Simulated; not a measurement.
**Bi2Te2Se (R-3m): the gap up the ladder of methods**

Which level of theory is worth its cost for the gap of Bi2Te2Se (R-3m)?

Calculated with an electronic-structure code; density functionals, hybrids and G0W0, plane waves, PAW.

**What was measured.**

- Gap 300 meV: optical gap edge estimated from in-plane optical conductivity; infrared reflectance with Kramers-Kronig analysis; 295 K; bulk crystal (freshly cleaved floating-zone single crystal) (“Optical properties of Bi2Te2Se at ambient and high pressure”, 2012, arxiv:1209.3593).

- Gap 285 meV: optical gap from Tauc-Lorentz fit to transmission; infrared transmission; 295 K; bulk crystal (cleaved flakes of floating-zone crystal, about 0.8-9 um thick) (“Optical properties of Bi2Te2Se at ambient and high pressure”, 2012, arxiv:1209.3593).

- Gap 0.26 eV: direct optical gap at x=1, from extrapolated squared Kubelka-Munk function; diffuse reflectance FT-IR; 300 K; powder (finely ground melt-grown ingot, not fully ordered on the chalcogen sites) (“Two Band Model Interpretation of the p to n Transition in Ternary Tetradymite Topological Insulators”, 2015, arxiv:1506.05524).

Most raw output is cut from this account.

In doubt: masses and optical values from hybrid runs of this build are listed as unsure (step 6), which bears on the screening that GW takes from such a start.

### Step 1. Starting point

The structure is trigonal, space group R-3m (No. 166). The conventional cell has a = 4.322 Å, b = 4.322 Å, c = 31.757 Å, α = 90.00°, β = 90.00°, γ = 120.00°. Bi has 3 Te at 3.05 Å and 3 Se at 3.11 Å nearest. Nearest to Te lie 3 Bi at 3.05 Å. Nearest to Se lie 6 Bi at 3.11 Å. Farther neighbours and most contacts between anions are not listed.

The cell and positions are those that the Materials Project relaxed with its own functionals (PBE, PBE+U or r2SCAN), kept fixed. At the settings of the band run the largest force is still 0.14 eV/Å. Spin-orbit coupling is left out unless a step names it. The default PAW set here is soft_2. Its files were made with PBE.

### Step 2. LDA on the 6×6×6 mesh

The cheap functional maps the bands first; the places of the edges decide which points the dearer methods must see.

This step: DFT, LDA, plane waves, PAW.

The input, input.yaml:

```yaml
crystal:
  lattice:
    - [2.1609687617, 1.2476358963, 10.5855712543]
    - [-2.1609687617, 1.2476358963, 10.5855712543]
    - [0.0, -2.4952717926, 10.5855712543]
  atoms:
    - { symbol: Bi, position: [0.60827876, 0.60827876, 0.60827876] }
    - { symbol: Bi, position: [0.39172124, 0.39172124, 0.39172124] }
    - { symbol: Te, position: [0.21959513, 0.21959513, 0.21959513] }
    - { symbol: Te, position: [0.78040487, 0.78040487, 0.78040487] }
    - { symbol: Se, position: [0.0, 0.0, 0.0] }
kpoints:
  mp_grid: { grid: [6, 6, 6] }
  band_path:
    path:
      - [[0.0, 0.0, 0.0], [0.5, 0.5, 0.5], [0.82407238, 0.17592762, 0.5]]
      - [[0.5, -0.17592762, 0.17592762], [0.5, 0.0, 0.0], [0.0, 0.0, 0.0], [0.33796381, -0.33796381, 0.0]]
      - [[0.66203619, 0.0, 0.33796381], [0.5, 0.0, 0.5], [0.0, 0.0, 0.0]]
    npoints: 10
hamiltonian:
  xc: lda
scf:
  occupations: { method: fermi_dirac, width: 0.02 }
  n_extra_bands: 5
output:
  eigenvalues: true
  forces: true
  stress: true
  write_density: true
  write_potential: true
  elf: true
  volumetric_format: npy
```

The run is started by

```sh
dft run input.yaml --threads 3 --pin off --max-ram 92160MiB --backend cuda --events-out ev --progress --plain --runs-dir out --devices 1 --max-vram 13GiB  # rebuilt from the run's record
```

It took 8.1 s on 1 × NVIDIA H100 80GB HBM3 (shared by 6 runs) with 3 threads of AMD EPYC 7R13 (Zen 3), shared host; peak memory 1 GiB; 5.8 s of CPU time.

Numbers from this step:

| Quantity | Value |
| --- | --- |
| pressure | -2.671 GPa |
| filled bands | 39 |
| gap | 0.3696 eV |
| valence top at | Γ |
| conduction bottom at | Γ |
| least direct gap | 0.3696 eV |

The gap is direct, at Γ.

### Step 3. LDA+SOC on the 6×6×6 mesh

Spin-orbit coupling can split or shift the edges; a non-collinear run measures by how much.

This step: DFT, LDA with spin-orbit coupling, plane waves, PAW.

input.yaml, the sections that differ from step 2:

```yaml
kpoints:
  mp_grid: { grid: [6, 6, 6] }
  band_path:
    path:
      - [0.0, 0.0, 0.0]
      - [0.5, 0.5, 0.5]
      - [0.82407238, 0.17592762, 0.5]
      - [0.5, -0.17592762, 0.17592762]
      - [0.5, 0.0, 0.0]
      - [0.33796381, -0.33796381, 0.0]
      - [0.66203619, 0.0, 0.33796381]
      - [0.5, 0.0, 0.5]
    npoints: 1
scf:
  occupations: { method: fermi_dirac, width: 0.02 }
  n_extra_bands: 10
magnetization:
  noncollinear: true
  spin_orbit: true
output:
  eigenvalues: true
  forces: true
  stress: true
# crystal, hamiltonian: as in step 2
```

Wall time 11 s (1 × NVIDIA H100 80GB HBM3 (shared by 6 runs) with 3 threads); peak memory 1.1 GiB.

This step gave:

```
pressure             : -2.226 GPa
gap                  : 0.1498 eV
valence top at       : k = (0.333, -0.500, -0.500)
conduction bottom at : k = (0.167, 0.167, 0.167)
least direct gap     : 0.2722 eV
```

The gap stands −0.22 eV against LDA, and the valence top moves to (0.333, -0.500, -0.500), and the conduction bottom moves to (0.167, 0.167, 0.167).

### Step 4. HSE06 on the 4×4×4 mesh

The screened hybrid is the usual rung above semilocal functionals: a quarter of exact exchange, cut off beyond a few ångström.

This step: DFT, HSE06, plane waves, PAW.

Edit input.yaml of step 3 so:

```diff
@@ -12,3 +12,3 @@
 kpoints:
-  mp_grid: { grid: [6, 6, 6] }
+  mp_grid: { grid: [4, 4, 4] }
   band_path:
@@ -25,12 +25,7 @@
 hamiltonian:
-  xc: lda
+  xc: hse06
 scf:
-  occupations: { method: fermi_dirac, width: 0.02 }
-  n_extra_bands: 10
-magnetization:
-  noncollinear: true
-  spin_orbit: true
+  occupations: { method: fixed }
+  n_extra_bands: 5
 output:
   eigenvalues: true
-  forces: true
-  stress: true
```

Wall time 37 s (1 × NVIDIA H100 80GB HBM3 (shared by 6 runs) with 3 threads); peak memory 1.9 GiB.

Numbers from this step:

| Quantity | Value |
| --- | --- |
| gap | 0.8883 eV |
| valence top at | Γ |
| conduction bottom at | Γ |
| least direct gap | 0.8883 eV |

The gap stands +0.52 eV against LDA.

### Step 5. G0W0@LDA, 4×4×4 mesh, 1018 empty bands, screening to 190 eV

G0W0 replaces the xc potential by the self-energy, built once from these orbitals. Only a window of levels is corrected, while the sums run over the empty bands that the input names.

This step: G0W0 on LDA, plane waves, PAW.

The input, input.yaml:

```yaml
crystal:
  lattice:
    - [2.1609687617, 1.2476358963, 10.5855712543]
    - [-2.1609687617, 1.2476358963, 10.5855712543]
    - [0.0, -2.4952717926, 10.5855712543]
  atoms:
    - { symbol: Bi, position: [0.60827876, 0.60827876, 0.60827876] }
    - { symbol: Bi, position: [0.39172124, 0.39172124, 0.39172124] }
    - { symbol: Te, position: [0.21959513, 0.21959513, 0.21959513] }
    - { symbol: Te, position: [0.78040487, 0.78040487, 0.78040487] }
    - { symbol: Se, position: [0.0, 0.0, 0.0] }
kpoints:
  mp_grid: { grid: [4, 4, 4] }
hamiltonian:
  xc: lda
scf:
  occupations: { method: fixed }
gw:
  n_empty_bands: 1018
  ecut_chi: 190.0
  qp_bands: [v2, c2]
  qp_kpoints: band_edges
  screening: { model: contour_deformation }
```

Elapsed: 2.9 min, on 1 × NVIDIA H100 80GB HBM3 (shared by 6 runs) with 3 threads; peak memory 4.2 GiB.

This step gave:

```
bands summed                                 : 1057
RPA ε∞ on this mesh (eigenvalues)            : 24.32, 29.97, 29.97
plane waves in the screening matrix          : 1001
G0W0 gap on the mesh                         : 0.7884 eV
k of the valence top                         : 0, 0, 0
k of the conduction bottom                   : 0, 0, 0
starting gap on the mesh                     : 0.3676 eV
least direct G0W0 gap on the computed points : 0.7884 eV
```

The gap on the mesh goes from 0.37 eV to 0.79 eV, a correction of +0.42 eV. The program marks an edge row as in doubt. Between the two edge states, bare exchange in place of the xc potential would open the gap by 3.45 eV, and correlation takes back 3.03 eV.

### Step 6. G0W0@HSE06, 4×4×4 mesh, 1018 empty bands, screening to 190 eV

The same correction from a different start measures what one shot leaves open.

This step: G0W0 on HSE06, plane waves, PAW.

Edit input.yaml of step 5 so:

```diff
@@ -14,3 +14,3 @@
 hamiltonian:
-  xc: lda
+  xc: hse06
 scf:
```

The job ended after 5.5 min (1 × NVIDIA H100 80GB HBM3 (shared by 6 runs) with 3 threads; peak memory 5 GiB; 8.5 min of CPU time).

This step gave:

| Property | Result |
| --- | --- |
| bands summed | 1057 |
| RPA ε∞ on this mesh (eigenvalues) | 10.54, 17.36, 17.36 |
| plane waves in the screening matrix | 1001 |
| G0W0 gap on the mesh | 0.9879 eV |
| k of the valence top | 0, 0, 0 |
| k of the conduction bottom | 0, 0, 0 |
| starting gap on the mesh | 0.8883 eV |
| least direct G0W0 gap on the computed points | 0.9879 eV |

Against the run with 4×4×4 mesh, 1018 empty bands, screening to 190 eV on LDA, the gap moves by +0.20 eV, while the start moved by +0.52 eV.

### Step 7. The ladder

Times are wall times on 1 × NVIDIA H100 80GB HBM3 (shared by 6 runs) with 3 threads of AMD EPYC 7R13 (Zen 3), shared host, good to a factor of about two. G0W0 rows are gaps on the mesh, lowered by the amount that the mesh misses the start's edges, a rough step that assumes the same correction there, and left as they are where G0W0 moved an edge. Each GW time includes its own self-consistent start, and the row with a band path holds that path's cost.

| level | mesh | empty bands, cutoff | gap (eV) | least direct gap (eV) | time |
| --- | --- | --- | --- | --- | --- |
| LDA | 6×6×6 | - | 0.37 | 0.37 | 8.1 s |
| LDA+SOC | 6×6×6 | - | 0.15 | 0.27 | 11 s |
| HSE06 | 4×4×4 | - | 0.89 | 0.89 | 37 s |
| G0W0@LDA | 4×4×4 | 1018, 190 eV | 0.79 | - | 2.9 min |
| G0W0@HSE06 | 4×4×4 | 1018, 190 eV | 0.99 | - | 5.5 min |

### Step 8. Summary of results

- LDA: 0.37 eV
- LDA+SOC: 0.15 eV
- HSE06: 0.89 eV
- G0W0@LDA: 0.79 eV (1057 bands)
- G0W0@HSE06: 0.99 eV (1057 bands)
- how G0W0 is read: gap on the mesh, lowered by the amount that the mesh misses the start's edges, a rough step that assumes the same correction there
- known limits: not at the basis limit; model gap, bands may invert with spin-orbit coupling; mesh may overstate the screening; no spin-orbit coupling

What this shows: The lowest rung within 0.25 eV of the measured gap is LDA (0.15 eV with the spin-orbit change added). Of the functionals, HSE06 lies nearest G0W0@LDA (+0.10 eV), at 0.21 times its time. The G0W0 values span 0.20 eV over their starting points, which themselves span 0.52 eV. Spin-orbit coupling changes the LDA gap by −0.22 eV; only rows marked SOC hold it. Against experiment, by G0W0@LDA: the gap of 0.79 eV lies +0.49 eV from the measured 300 meV (optical, 295 K, 2012); the gap of 0.79 eV lies +0.50 eV from the measured 285 meV (optical, 295 K, 2012); the direct gap of 0.79 eV lies +0.53 eV from the measured 0.26 eV (direct, 300 K, 2015). An exciton line or allowed optical edge lies below the quasiparticle gap by the binding energy; a forbidden edge can push the onset above it. Against 0.28 eV, the median of the reports other than exciton lines (an optical edge can lie above the fundamental gap where that is forbidden), the errors run, with the spin-orbit change of −0.22 eV added to the rows that lack it: LDA −0.14, LDA+SOC −0.14, G0W0@LDA +0.28, HSE06 +0.38, G0W0@HSE06 +0.48 eV. The calculation has static nuclei and no excitons; a measured gap holds zero-point and thermal motion, which mostly lowers it. With atoms this heavy the missing spin-orbit coupling can matter too. Bands and cutoff are finite, so the gap is not at the basis limit. The miss can reach some tenths of an eV and take either sign; the mesh is an error of its own. Where an edge is built on 6p states of lead, bismuth or thallium, scalar-relativistic gaps usually stand too wide, by a few tenths to over one eV. With atoms this heavy and so narrow a gap, spin-orbit coupling can invert the bands. These scalar-relativistic gaps are then model values, not to be set against experiment, and a spin-orbit change taken from DFT can't simply be added. For the LDA start: The RPA ε∞ on this mesh reaches over 25; with a narrow direct gap a coarse mesh can overstate it, and the correction is then too small. The program marks a band-edge row as in doubt, so the gap is less sure than its digits.

[Paths, hosts, dates, memory and timing lines, banners, echoed tables and standing remarks are left out of the program output.]

[Logs are printed without paths, hosts, clocks, repeated set-up lines and the standing remarks that a program may print on its own settings, such as how far it seeks lower states.]

[Runs of the session that timed out or met a known fault of the program may be left out.]

[Cells called generated may have been cut or substituted from an entry of the Crystallography Open Database or the Materials Project.]

[Hosts, paths, dates, database ids (printed as entryN), source tags and the programs' standing remarks are cut or masked in the printed files.]
